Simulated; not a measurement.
# Optical response of a layer of SnS2 (model structure), part 2 of 2

Aim: how much light one layer of SnS2 (model structure) absorbs, and at which energies. The cell was made here by substitution or stacking, whether or not such a phase is known.

DFT, PBE, plane-wave PAW, default files, scalar-relativistic, independent-particle optical response without local fields.

So far. Step 3 (Ground state and bands): There is a gap, 1.42 eV on the path, so no carriers' term is needed.

## Step 4: Spectrum

The spectrum is a sum over vertical transitions between filled and empty bands at the fixed density, so many empty bands are needed.

This step: DFT, PBE, plane-wave PAW, default files, scalar-relativistic, independent-particle optical response without local fields.

input.yaml

```yaml
crystal:
  lattice:
    - [3.7864411339, 0.0, 0.0]
    - [0.0, 3.7864411339, 0.0]
    - [0.0, 0.0, 18.08]
  atoms:
    - { symbol: Sn, position: [0.0, 0.5, 0.5] }
    - { symbol: S, position: [0.0, 0.0, 0.5851019182] }
    - { symbol: S, position: [0.5, 0.5, 0.4148980818] }
kpoints:
  mp_grid: { grid: [7, 7, 1] }
scf:
  occupations: { method: fixed }
hamiltonian:
  xc: pbe
  pseudopotentials: { kind: paw }
output:
  optics:
    e_range: [0, 12]
    de: 0.05
    sigma: 0.1
    nscf_kmesh: { grid: [12, 12, 1] }
    bands: { spectra_wanted_up_to: 12 }
```

The run is started by

```bash
> dft run input.yaml --threads 4 --pin off --max-ram 8192MiB --backend cpu --events-out ev --progress --plain --runs-dir out
```

Numbers of over 12 decimals in the logs are rounded to 6 here.

Output:

```text
[...]
Crystal: 3 atoms, lattice volume = 259.215 Å³
Basis set: ecut = 420 eV, 5021 PW (Γ)
Bands: 17, of which v1, the nominal top of the filled ones, is band 13 counted from 1 (12 counted from 0)
Symmetry: 8 space group operations
[...]
k-points: 10 of 49
[...]
SCF iter   1: F=—  HF=-7829.226489 eV  |F-HF|=—  |Δ(HF+E_count)|=         —  Δρ=7.34e-4  dr2=2.68e-3  ethr=1.77e-3  ⟨swp⟩=5.6  Hψ=888  notcnv=0  defer=12
[...]
SCF iter   9: F=-7829.227720 eV  HF=-7829.227720 eV  |F-HF|=7.28e-12  |Δ(HF+E_count)|=  2.91e-11  Δρ=1.81e-8  dr2=7.07e-13  ethr=1.00e-12  ⟨swp⟩=7.4  Hψ=837  notcnv=0
SCF 1 converged in 9 iterations: F = -7829.227720 eV  dr2 = 7.07e-13
[...]
output.optics: what the bands over the 47 summed would add to eps1, eps2 and the energy-loss function is held between a lower and an upper bound (9 Lanczos steps). eps1, eps2 and their loss function (loss_summed_bands) are given on every row as the summed bands alone make them. Along an axis, on a row where the two bounds hold the loss function to about 1 % of the greater of itself and 0.5 % of |1/eps|, its cell (loss_completed) is given, with the completed eps1 and eps2 that it is formed of (a cell that is left empty reads nan in the table and null in the record). The two bounds hold it so along every axis on all 241 rows up to 12.000 eV. [rest of the remark cut]
SCF converged after 9 iterations
Free energy (F): -7829.227720 eV
[...]
Internal energy: -7829.227720 eV  (E = F + TS)
E sigma→0 (E₀):  -7829.227720 eV
Fermi energy:    -2.719062 eV
[...]
--- Band table (eV; the first three rows and the last of 10) ---
  k-point 0: bands = [... 9 lower, -5.0764, -4.2330, -2.9747, -2.9747, -1.2792, -0.2458, 2.8038, 3.1142]
  k-point 1: bands = [... 9 lower, -5.0087, -4.2913, -3.3467, -2.9287, -0.9835, 0.5097, 2.3773, 3.1848]
  k-point 2: bands = [... 9 lower, -4.8497, -4.6741, -3.7820, -2.8177, -0.8474, 1.6077, 2.1124, 2.9459]
  k-point 9: bands = [... 9 lower, -5.3732, -5.2207, -4.5310, -3.8707, -0.2863, 0.9067, 0.9100, 4.0987]
```

Run time: 13 s. Hardware: 4 threads of Intel Xeon 6975P-C (Granite Rapids), shared host; peak memory 0.99 GiB; 50 s of CPU time.

Read-outs, printed or worked out from the files:

| Quantity | Value |
| --- | --- |
| static polarisability along x | 2.514 Å |
| onset (0.5 % absorbance, or the direct gap if higher) | 1.700 eV |
| strongest absorbance peak | 4.900 eV |
| peak absorbance | 17.83 % |
| least direct gap on the mesh | 1.695 eV |
| bands summed | 47 |
| spectra valid up to | 16.63 eV |
| program's estimate of the k-sum error in Im epsilon | 0.06 % |
| electrons in the f-sum | 15.15 |

The absorbance of the free sheet, E ∥ x or y has structure finer than the step of the table below, so its rows give means over 0.5 eV, whole bins alone (the curve runs from 0 to 12 eV). Peaks (eV: height): 4.05: 16.1, 4.90: 17.8, 5.60: 12.5, 6.60: 14.0, 7.95: 14.5, 9.15: 11.8, 10.90: 10.5.

The absorbance of the free sheet, E ∥ x or y by photon energy; means over each step:

| photon energy (eV) | absorbance of the free sheet, E ∥ x or y (%) |
| --- | --- |
| 1.0 | 0 |
| 1.5 | 0.122 |
| 2.0 | 1.24 |
| 2.5 | 0.406 |
| 3.0 | 0.686 |
| 3.5 | 1.37 |
| 4.0 | 12.4 |
| 4.5 | 7.34 |
| 5.0 | 13.4 |
| 5.5 | 11.3 |
| 6.0 | 5.83 |
| 6.5 | 11.2 |
| 7.0 | 10.0 |
| 7.5 | 11.2 |
| 8.0 | 12.8 |
| 8.5 | 8.89 |
| 9.0 | 9.43 |
| 9.5 | 7.84 |
| 10.0 | 5.98 |
| 10.5 | 6.76 |
| 11.0 | 9.30 |
| 11.5 | 6.03 |

The Im polarisability per area, E ∥ x or y has structure finer than the step of the table below, so its rows give means over 0.25 eV, whole bins alone (the curve runs from 0 to 12 eV). Peaks (eV: height): 2.000: 1.40, 4.050: 7.53, 4.900: 7.04, 5.600: 4.03, 6.550: 3.90, 7.950: 3.37.

Table of Im polarisability per area, E ∥ x or y by photon energy; means over each step:

```csv
photon energy (eV),"Im polarisability per area, E ∥ x or y (Å)"
1.25,0
1.50,0.0270
1.75,0.658
2.00,1.21
2.25,0.517
2.50,0.237
2.75,0.191
3.00,0.337
3.25,0.514
3.50,0.485
3.75,2.39
4.00,6.69
4.25,4.36
4.50,2.31
4.75,4.57
5.00,5.38
5.25,3.24
5.50,3.94
5.75,2.83
6.00,1.39
6.25,1.86
6.50,3.44
6.75,2.88
7.00,2.51
7.25,2.45
7.50,2.69
7.75,2.69
8.00,3.14
8.25,2.56
8.50,1.71
8.75,1.49
9.00,1.79
9.25,2.09
9.50,1.32
9.75,1.12
10.00,0.990
10.25,0.923
10.50,1.04
10.75,1.46
11.00,1.53
11.25,1.17
11.50,0.866
11.75,0.670
```

The Re polarisability per area, E ∥ x or y by photon energy:

```
photon energy (eV)  Re polarisability per area, E ∥ x or y (Å)
              0.00                                        2.51
              0.25                                        2.52
              0.50                                        2.55
              0.75                                        2.60
              1.00                                        2.68
              1.25                                        2.80
              1.50                                        3.07
              1.75                                        3.52
              2.00                                        2.66
              2.25                                        2.34
              2.50                                        2.70
              2.75                                        3.10
              3.00                                        3.59
              3.25                                        3.80
              3.50                                        4.67
              3.75                                        7.52
              4.00                                        4.73
              4.25                                       0.189
              4.50                                        1.89
              4.75                                        4.42
              5.00                                      -0.811
              5.25                                       0.346
              5.50                                       0.184
              5.75                                       -1.45
              6.00                                    -0.00646
              6.25                                        1.23
              6.50                                        1.23
              6.75                                      -0.546
              7.00                                       0.178
              7.25                                      -0.126
              7.50                                       0.104
              7.75                                      -0.444
              8.00                                      -0.810
              8.25                                       -1.49
              8.50                                       -1.32
              8.75                                      -0.948
              9.00                                      -0.356
              9.25                                       -1.35
              9.50                                       -1.39
              9.75                                       -1.11
             10.00                                       -1.04
             10.25                                      -0.787
             10.50                                      -0.513
             10.75                                      -0.506
             11.00                                       -1.19
             11.25                                       -1.31
             11.50                                       -1.32
             11.75                                       -1.20
             12.00                                       -1.13
```

## Step 5: Static response with local fields

Perturbation theory gives the static response with local fields and the functional's kernel, and it needs no empty bands.

This step: DFT, PBE, plane-wave PAW, default files, scalar-relativistic, static field response by perturbation theory with local fields.

input.yaml, the sections that differ from step 4:

```yaml
crystal:
  lattice:
    - [3.7864411339, 0.0, 0.0]
    - [0.0, 3.7864411339, 0.0]
    - [0.0, 0.0, 18.08]
  atoms:
    - { symbol: Sn, position: [0.0, 0.5, 0.5] }
    - { symbol: S, position: [0.0, 0.0, 0.5851019182] }
    - { symbol: S, position: [0.5, 0.5, 0.4148980818] }
  periodic: [true, true, false]
dielectric: {}
# kpoints, scf, hamiltonian: as in step 4
# output: removed
```

Output:

```text
[...]
Warning: crystal.symmetry: narrowed to the stabiliser of the run's FFT grids — unitary ops 8 → 4. A dielectric: run reduces its k-points by its symmetry operations and, unless it solves one direction alone, fills in the field directions that it does not solve by them, which is exact only for operations that map its FFT grids onto themselves: under any other, a row that it fills in would bear another direction's share of the grids' error, or an atom's Born charges a like atom's. Excluded: 4 operations. The run can therefore solve more perturbations, solve them on more k-points, or both, and cost more. [rest of the remark cut]
[...]
Crystal: 3 atoms, lattice volume = 429.463 Å³
Basis set: ecut = 420 eV, 8341 PW (Γ), exchange–correlation on 54×54×432 points (8 copies of the dense FFT grid, shifted against one another)
Bands: 17, of which v1, the nominal top of the filled ones, is band 13 counted from 1 (12 counted from 0)
Symmetry: 8 space group operations
k-points: 25 of 49 (irreducible under 1 space group operation, time reversal used)
[...]
SCF iter   1: F=—  HF=-7829.225161 eV  |F-HF|=—  |Δ(HF+E_count)|=         —  Δρ=5.59e-4  dr2=2.61e-3  ethr=1.77e-3  ⟨swp⟩=7.8  Hψ=2584  notcnv=0  defer=44
[...]
SCF iter   8: F=-7829.227654 eV  HF=-7829.227654 eV  |F-HF|=2.00e-11  |Δ(HF+E_count)|=   4.28e-9  Δρ=6.88e-8  dr2=1.74e-11  ethr=1.00e-12  ⟨swp⟩=13.7  Hψ=3141  notcnv=0
SCF 1 converged in 8 iterations: F = -7829.227654 eV  dr2 = 1.74e-11
[...]
DFPT response loops at Γ: preconditioner auto → none (the input reference at scf.mixing.eps_inf says where Resta's filter doesn't serve); β = 0.50; Broyden in place of MSR1
── the response to a field inside a basis, on 10×10×1 k-points: an SCF that follows is theirs, and a resumed run solves both again ──
Bands: 14, of which v1, the nominal top of the filled ones, is band 13 counted from 1 (12 counted from 0)
k-points: 25 of 100 (irreducible under 4 space group operations)
[...]
Eigensolver: Dense (25 Hₖ)
SCF iter   1: F=—  HF=-7829.224603 eV  |F-HF|=—  |Δ(HF+E_count)|=         —  Δρ=3.62e-5  dr2=3.27e-6  ethr=1.00e-1
[...]
SCF iter   4: F=-7829.224605 eV  HF=-7829.224605 eV  |F-HF|=8.35e-10  |Δ(HF+E_count)|=   1.52e-8  Δρ=7.25e-7  dr2=1.84e-9  ethr=6.58e-10
SCF 1 converged in 4 iterations: F = -7829.224605 eV  dr2 = 1.84e-9
[...]
SCF converged after 8 iterations
Free energy (F): -7829.227654 eV
[...]
Internal energy: -7829.227654 eV  (E = F + TS)
E sigma→0 (E₀):  -7829.227654 eV
Fermi energy:    -6.134690 eV
[...]
--- Band table (eV; the first three rows and the last of 25) ---
  k-point 0: bands = [... 9 lower, -8.4921, -7.6486, -6.3903, -6.3903, -4.6949, -3.6615, -0.5912, -0.3667]
  k-point 1: bands = [... 9 lower, -8.4243, -7.7069, -6.7623, -6.3443, -4.3992, -2.9060, -1.0394, -0.2165]
  k-point 2: bands = [... 9 lower, -8.2653, -8.0897, -7.1977, -6.2333, -4.2630, -1.8080, -1.3035, -0.4698]
  k-point 24: bands = [... 9 lower, -8.9503, -8.2952, -7.4699, -6.4780, -3.7801, -1.4917, -1.4904, -0.5478]
--- Dielectric response (ions clamped): 3 representative field directions + reference, inside a basis on a mesh of 100 k-points (Σ response iterations 15) ---
  ε∞ (high-frequency dielectric tensor):
        1.940977     0.000000     0.000000
        0.000000     1.940977     0.000000
        0.000000     0.000000     1.154237
  α∞ (the layer's polarisability for a field applied outside it; Å, Gaussian; ε∞ is over the cell's 29.955 Å):
        2.243015     0.000000     0.000000
        0.000000     2.243015     0.000000
        0.000000     0.000000     0.367656
  Born effective charges Z* (e; rows j = field, columns β = displacement):
    site 0:
         3.70599    0.00000   -0.00000
         0.00000    3.70599    0.00000
         0.00000    0.00000    0.35223
    site 1:
        -0.93099    0.00000    0.00000
         0.00000   -2.77500    0.00000
        -0.00000    0.00000   -0.17611
    site 2:
        -2.77500    0.00000    0.00000
         0.00000   -0.93099    0.00000
        -0.00000    0.00000   -0.17611
  Z* charge neutrality: 4.209e-3 e pre-enforcement
  solved inside a basis spanned on kpoints, on 10×10×1 k-points, its susceptibility summed on 14×14×2: ε∞ is read to err by 4.3e-3, Z* by 3.4e-2 e (field_mesh: kpoints solves on kpoints); Z* is corrected for what the basis lacks
```

It took 27 s on 4 threads; peak memory 1.5 GiB.

This step gave:

- static polarisability along x: 2.243 Å

Polarisability per area with local fields (Å):

```
2.24 0.00 0.00
0.00 2.24 0.00
0.00 0.00 0.37
```

Diagonal elements. Born, by row:

| atom | Z*xx (e) | Z*yy (e) | Z*zz (e) |
| --- | --- | --- | --- |
| Sn1 | 3.706 | 3.706 | 0.352 |
| S2 | -0.931 | -2.775 | -0.176 |
| S3 | -2.775 | -0.931 | -0.176 |

The principal values of the polarisability per area with local fields are 0.37, 2.24 and 2.24 Å.

## Step 6: Summary of results

| Quantity | Value |
| --- | --- |
| gap on the path | 1.42 eV |
| least direct gap on the path | 1.70 eV |
| static polarisability along x | 2.51 Å |
| onset (0.5 % absorbance, or the direct gap if higher) | 1.70 eV |
| strongest absorbance peak | 4.90 eV |
| peak absorbance | 17.8 % |
| static polarisability along x (static response with local fields) | 2.24 Å |

In words: At this level (PBE, independent particles) the SnS2 sheet has a static in-plane polarisability of 2.51 Å (2.24 Å with local fields) and absorbs 0.7 % of green light at normal incidence. The gap is indirect (1.42 eV), so absorption without phonons can begin only at the direct gap of 1.70 eV. In the base run the highest peak of the absorbance is 17.8 % of normally incident light, at 4.90 eV (E ∥ x, up to 12 eV). With local fields and the functional's kernel the static response is 2.24 against 2.51 for independent particles (-11 %). In the base spectrum excitons and phonon-assisted transitions are missing, and so are local fields; PBE gaps are as a rule too small, which pulls the onset down and the polarisability up. In the base run ε includes the program's bounded estimate of what the bands above those summed add. Spin-orbit coupling is left out although heavy atoms are present. In the base run the cell is 18.1 Å high, and the in-plane polarisability is (ε − 1) times that height over 4π; a run in another cell uses its own height.

[Logs are printed without paths, hosts, clocks, repeated set-up lines and the standing remarks that a program may print on its own settings, such as how far it seeks lower states.]

[Hosts, paths, dates, database ids (printed as entryN), source tags and the programs' standing remarks are cut or masked in the printed files.]
